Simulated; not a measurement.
# ThBr4 (I4_1/amd): Sb_Br, q = −2, part 2 of 2

Aim: the structure, spin and electronic states of Sb_Br in ThBr4 (I4_1/amd) with charge −2. The model is a cell of 40 host atoms with 1 Br taken out and 1 Sb put in.

Plane-wave PAW DFT, PBEsol and r2SCAN; relaxation and single points of a defect supercell at fixed charge in a uniform background.

So far: Starting point; Relaxation, PBEsol.

## 3. Single point

Level of this step: plane-wave PAW DFT, PBEsol; single point of a charged defect supercell on the structure relaxed with PBEsol.

This run also reports how far each state near the gap is spread.

qm2.point/input.yaml

```yaml
crystal:
  checkpoint: "../qm2.relax.run"
  host: checkpoint
total_charge: -2
basis:
  ecutwfc: 420
  xc_grid: 2
hamiltonian:
  xc: pbesol
kpoints:
  mp_grid: { grid: [1, 1, 1], shift: [0.25, 0.25, 0.25] }
scf:
  occupations: { method: fixed }
  max_iter: 60
output:
  forces: true
  eigenvalues: true
  charged_corrections:
    epsilon: [4.86, 4.86, 4.38]
    static_epsilon: [12.44, 12.44, 7.43]
    defect_position: [0.620135, 0.305258, 0.694742]
  eigenstates: { localisation: true }
  populations: true
checkpoint:
  read: "../qm2.relax.run"
  write: "../qm2.point.run"
  compress: false
  write_wavefunctions: false
  write_every: 100000
```

Command:

```console
$ dft run input.yaml --threads 4 --pin off --max-ram 7536MiB --backend cpu --events-out ev --progress --plain --runs-dir out
```

Numbers of over 12 decimals in the logs are rounded to 6 here.

Log:

```text
[...]
crystal.checkpoint: the structure is that of <dir>, a `relax` run, at its step 7: its result, under pbesol at a charge of -2 e; 40 atoms read, 0 with a starting moment; crystal.structure_sha256 for this input is
Th: projections on atomic orbitals take those of the free atom [Xe 4f14 5d10] 5f0 6s2 6p6 6d2 7s2, of charge +0.00 (hamiltonian.pseudopotentials.projection_atoms); [...]
[...]
Crystal: 40 atoms, lattice volume = 1258.656 Å³
Basis set: ecut = 420 eV, 24547 PW (Γ), exchange–correlation on 160×160×180 points (8 copies of the dense FFT grid, shifted against one another)
Bands: 205, of which v1, the nominal top of the filled ones, is band 165 counted from 1 (164 counted from 0)
Symmetry: 1 space group operations
[...]
k-points: 1
[...]
Stability of the state it starts from, as read at its close in the unpolarized treatment: not read negative (Ritz values of 1 − χ₀K, real part plus size of imaginary part, from 1.1 to 1.4, by its mixing steps under no symmetry)
[...]
SCF iter   1: F=—  HF=-195739.352110 eV  |F-HF|=—  |Δ(HF+E_count)|=         —  Δρ=1.11e-6  dr2=4.55e-8  ethr=4.35e-11  ⟨swp⟩=3.0  Hψ=521  notcnv=0
[...]
SCF iter   2: F=-195739.352110 eV  HF=-195739.352110 eV  |F-HF|=9.34e-9  |Δ(HF+E_count)|=   5.03e-9  Δρ=5.79e-7  dr2=1.06e-8  ethr=1.38e-11  ⟨swp⟩=7.0  Hψ=635  notcnv=0
SCF 1 converged in 2 iterations: F = -195739.352110 eV  dr2 = 1.06e-8
[...]
SCF converged after 2 iterations
Free energy (F): -195739.352110 eV
[...]
Internal energy: -195739.352110 eV  (E = F + TS)
E sigma→0 (E₀):  -195739.352110 eV
Fermi energy:    6.798374 eV
[...]
--- Forces (eV/Å), atoms counted from 1 ---
  atom   1  Th    -0.00248267    -0.00859826     0.00103105
  atom   2  Th     0.00600770    -0.01355797    -0.00166328
  [... 1 atom left out ...]
  atom   4  Th    -0.00096163    -0.00576925    -0.00468528
  [... 2 atoms left out ...]
  atom   7  Th     0.00143917     0.00425329    -0.00289025
  [... 3 atoms left out ...]
  atom  11  Sb    -0.00154372    -0.00316026     0.00492922
  [... 4 atoms left out ...]
  atom  16  Br     0.00268459     0.00204480     0.00271666
  [... 2 atoms left out ...]
  atom  19  Br     0.00198287     0.00383707    -0.00732249
  [... 4 atoms left out ...]
  atom  24  Br     0.00059864    -0.00473017     0.00441835
  [... 5 atoms left out ...]
  atom  30  Br     0.00084715     0.00233416    -0.00334172
  [... 5 atoms left out ...]
  atom  36  Br     0.00078333    -0.00139743    -0.00320140
  [... 1 atom left out ...]
  atom  38  Br    -0.00043101     0.00062799    -0.00184052
  atom  39  Br     0.00233762    -0.00037850     0.00116734
  [... 1 atom left out ...]
  max |Σ_I F_I| component: 2.46e-5 eV/Å
[...]
F Makov-Payne    = n/a  (the rows are of the electrons' constant alone; dft place-levels tells what screens the charge)
[...]
--- Band table (eV) ---
[...]
--- Löwdin populations: 40 sites ---
  site symbol       q [e]
     0     Th     11.6246
     1     Th     11.6396
  [... 1 atom left out ...]
     3     Th     11.7287
  [... 2 atoms left out ...]
     6     Th     11.7724
  [... 3 atoms left out ...]
    10     Sb     15.2635
  [... 4 atoms left out ...]
    15     Br      7.1026
  [... 2 atoms left out ...]
    18     Br      7.0655
  [... 4 atoms left out ...]
    23     Br      7.0730
  [... 5 atoms left out ...]
    29     Br      7.0611
  [... 5 atoms left out ...]
    35     Br      7.0767
  [... 1 atom left out ...]
    37     Br      7.0974
    38     Br      7.0995
  [... 1 atom left out ...]
  spilling = 0.003326 (of n_electrons = 330.000000)
```

It took 11 s on 4 threads of Arm Neoverse V2, shared host; peak memory 1.7 GiB; 40 s of CPU time.

From eigenstates.tsv, first k-point; energies on the run's zero. The participation number counts the atoms that a state is spread over, of 40; bands count from 0.

| spin | band | energy (eV) | occupation | participation | largest share on | share |
| --- | --- | --- | --- | --- | --- | --- |
| both | 159 | 4.252 | 2.00 | 17.3 | Br25 | 0.14 |
| both | 160 | 4.312 | 2.00 | 13.9 | Br16 | 0.16 |
| both | 161 | 4.517 | 2.00 | 28.6 | Br32 | 0.07 |
| both | 162 | 6.319 | 2.00 | 3.3 | Sb11 | 0.52 |
| both | 163 | 6.594 | 2.00 | 3.2 | Sb11 | 0.53 |
| both | 164 | 6.798 | 2.00 | 3.8 | Sb11 | 0.48 |
| both | 165 | 7.700 | 0.00 | 8.4 | Th1 | 0.20 |
| both | 166 | 7.758 | 0.00 | 7.1 | Th3 | 0.25 |
| both | 167 | 7.773 | 0.00 | 7.9 | Th3 | 0.20 |
| both | 168 | 7.788 | 0.00 | 6.7 | Th1 | 0.25 |
| both | 169 | 7.792 | 0.00 | 6.7 | Th1 | 0.26 |

Under PBEsol at one point at (¼, ¼, ¼), the highest filled state is spread over 4 of 40 atoms, and the lowest empty one, 0.90 eV above it, is spread over 8 of 40 atoms.

Valence electrons by atom (Löwdin), nearest atoms first, with the excess over far atoms of the same element, which can also hold differences between inequivalent host sites (the log counts sites from 0):

| atom | distance from the centre (Å) | electrons | excess |
| --- | --- | --- | --- |
| Sb11 | 0.22 | 15.263 | - |
| Th7 | 2.76 | 11.772 | 0.135 |
| Th4 | 2.80 | 11.729 | 0.091 |
| Br24 | 3.45 | 7.073 | -0.043 |
| Br36 | 3.47 | 7.077 | -0.039 |
| Br30 | 3.67 | 7.061 | -0.055 |
| Br19 | 3.68 | 7.065 | -0.051 |
| Br16 | 3.92 | 7.103 | -0.014 |

## 4. Single point on the relaxed structure, r2SCAN

r2SCAN on the same structure is run to see how far the result rests on the functional, though not on the errors that semilocal functionals share. This run also reports how far each state near the gap is spread.

qm2.r2scan/input.yaml

```yaml
crystal:
  checkpoint: "../qm2.relax.run"
  host: checkpoint
total_charge: -2
basis:
  ecutwfc: 500
  xc_grid: 2
hamiltonian:
  xc: r2scan
kpoints:
  mp_grid: { grid: [1, 1, 1], shift: [0.25, 0.25, 0.25] }
scf:
  occupations: { method: fermi_dirac, width: 0.01 }
  max_iter: 60
output:
  forces: true
  eigenvalues: true
  charged_corrections:
    epsilon: [4.86, 4.86, 4.38]
    static_epsilon: [12.44, 12.44, 7.43]
    defect_position: [0.620135, 0.305258, 0.694742]
  eigenstates: { localisation: true }
  populations: true
checkpoint:
  write: "../qm2.r2scan.run"
  compress: false
  write_wavefunctions: false
  write_every: 100000
```

Log:

```text
[...]
Crystal: 40 atoms, lattice volume = 1258.656 Å³
Basis set: ecut = 500 eV, 31905 PW (Γ), exchange–correlation on 180×180×192 points (8 copies of the dense FFT grid, shifted against one another)
Bands: 205, of which v1, the nominal top of the filled ones, is band 165 counted from 1 (164 counted from 0)
Symmetry: 1 space group operations
[...]
k-points: 1
[...]
SCF iter   1: F=—  HF=-199095.994229 eV  |F-HF|=—  |Δ(HF+E_count)|=         —  Δρ=1.02e-2  dr2=5.46e0  dr2_τ=2.26e-1  ethr=1.77e-3  ⟨swp⟩=9.0  Hψ=965  notcnv=0
[...]
SCF iter  10: F=-199095.354572 eV  HF=-199095.354572 eV  |F-HF|=2.60e-8  |Δ(HF+E_count)|=   8.95e-8  Δρ=1.14e-6  dr2=4.82e-8  dr2_τ=2.45e-9  ethr=3.03e-11  ⟨swp⟩=19.0  Hψ=1040  notcnv=0
SCF 1 converged in 10 iterations: F = -199095.354572 eV  dr2 = 4.82e-8
[...]
SCF converged after 10 iterations
Free energy (F): -199095.354572 eV
[...]
[... 5 atoms left out ...]
  atom  30  Br     0.02822025     0.04589201     0.06802233
  [... 5 atoms left out ...]
  atom  36  Br     0.00012028     0.00002460    -0.12689920
  [... 1 atom left out ...]
  atom  38  Br     0.02787101    -0.04534734    -0.17117279
  atom  39  Br     0.02859490     0.03428693    -0.11093982
  [... 1 atom left out ...]
  max |Σ_I F_I| component: 5.88e-4 eV/Å
[...]
--- Band table (eV) ---
[...]
--- Löwdin populations: 40 sites ---
  site symbol       q [e]
     0     Th     11.4583
     1     Th     11.4736
  [... 1 atom left out ...]
     3     Th     11.5799
  [... 2 atoms left out ...]
     6     Th     11.6243
  [... 3 atoms left out ...]
    10     Sb     15.3279
  [... 4 atoms left out ...]
    15     Br      7.1449
  [... 2 atoms left out ...]
    18     Br      7.1064
  [... 4 atoms left out ...]
    23     Br      7.1161
  [... 5 atoms left out ...]
    29     Br      7.1022
  [... 5 atoms left out ...]
    35     Br      7.1179
  [... 1 atom left out ...]
    37     Br      7.1396
    38     Br      7.1418
  [... 1 atom left out ...]
  spilling = 0.003158 (of n_electrons = 330.000000)
[key lines of the parts left out:]
Fermi energy:    7.419549 eV
```

It took 32 s on 4 threads; peak memory 2.6 GiB.

The column dr2 measures how far the density is from self-consistency, as an energy; F and HF (Harris–Foulkes) agree once it is small.

Under r2SCAN at one point at (¼, ¼, ¼) the largest force component on this structure is 0.18 eV/Å, so it isn't at rest in these settings.

Under r2SCAN at one point at (¼, ¼, ¼), the highest filled state is spread over 3 of 40 atoms, and the lowest empty one, 1.10 eV above it, is spread over 7 of 40 atoms.

From the caveats of place-levels on the PBEsol run of this state at one point at (¼, ¼, ¼), each cut to its opening words:

- charge −2: it parts from the run at its places by a charge that spreads by about 1.9 Å along one vector (1.7 Å or more is wide), by its potential at epsilon [4.86, 4.86, [...]

## 5. Summary of results

```
charge                                                                     : −2
total moment                                                               : none, the run has no spin polarisation
energy gained in the first finished relaxation of this state as set up     : 0.62 eV, from the randomly displaced start
largest displacement from the ideal sites (PBEsol)                         : 0.26 Å
neighbours of Sb11 (PBEsol)                                                : Th 2.89, Th 2.94, Br 3.39, Br 3.48, Br 3.49, Br 3.67 Å
move of Sb11 off its site                                                  : 0.22 Å
highest filled state at the first k-point (PBEsol, one point at (¼, ¼, ¼)) : spread over 4 of 40 atoms
lowest empty state at the first k-point (PBEsol, one point at (¼, ¼, ¼))   : 0.90 eV above it, spread over 8 of 40 atoms
highest filled state at the first k-point (r2SCAN, one point at (¼, ¼, ¼)) : spread over 3 of 40 atoms
lowest empty state at the first k-point (r2SCAN, one point at (¼, ¼, ¼))   : 1.10 eV above it, spread over 7 of 40 atoms
```

In words: At charge −2 the cell relaxes by 0.62 eV from its start (a figure that depends in part on that start) in its first finished relaxation; after the last one (PBEsol) atoms stand up to 0.26 Å from the ideal sites; at the first k-point (PBEsol, one point at (¼, ¼, ¼)) the highest filled state is spread over 4 of 40 atoms and the lowest empty one lies 0.90 eV above it. place-levels (PBEsol) holds charge −2 at 0 μB (lowest) and 2 μB (0.75 eV over the lowest), and puts (−1/−2) at 2.57 eV above the valence top, with a gap of 2.91 eV. The energy fell by 0.624 eV from the randomly displaced start; against the sites as typed, Th4 ends farthest off, by 0.26 Å, once the mean shift is taken out. Against a neutral run at the same places, place-levels reads the difference in charge as wide (1.88 Å where it is widest against the cell, wide from 1.71 Å); the carrier so read can be that of either run. Limits (PBEsol results): one k-point off the zone centre stands for the whole zone; PBEsol makes the gap too small and tends to spread out bound carriers; spin–orbit coupling, which can matter with heavy atoms, is left out.

[Logs are printed without paths, hosts, clocks, repeated set-up lines and the standing remarks that a program may print on its own settings, such as how far it seeks lower states.]

[Hosts, paths, dates, database ids (printed as entryN), source tags and the programs' standing remarks are cut or masked in the printed files.]

[A defect's name tells the site on which it was built; relaxed atoms can leave that site.]

[For some hosts the program warned that the k-mesh of the response run may be too coarse for force constants and the static dielectric constant; such warnings are not shown here.]
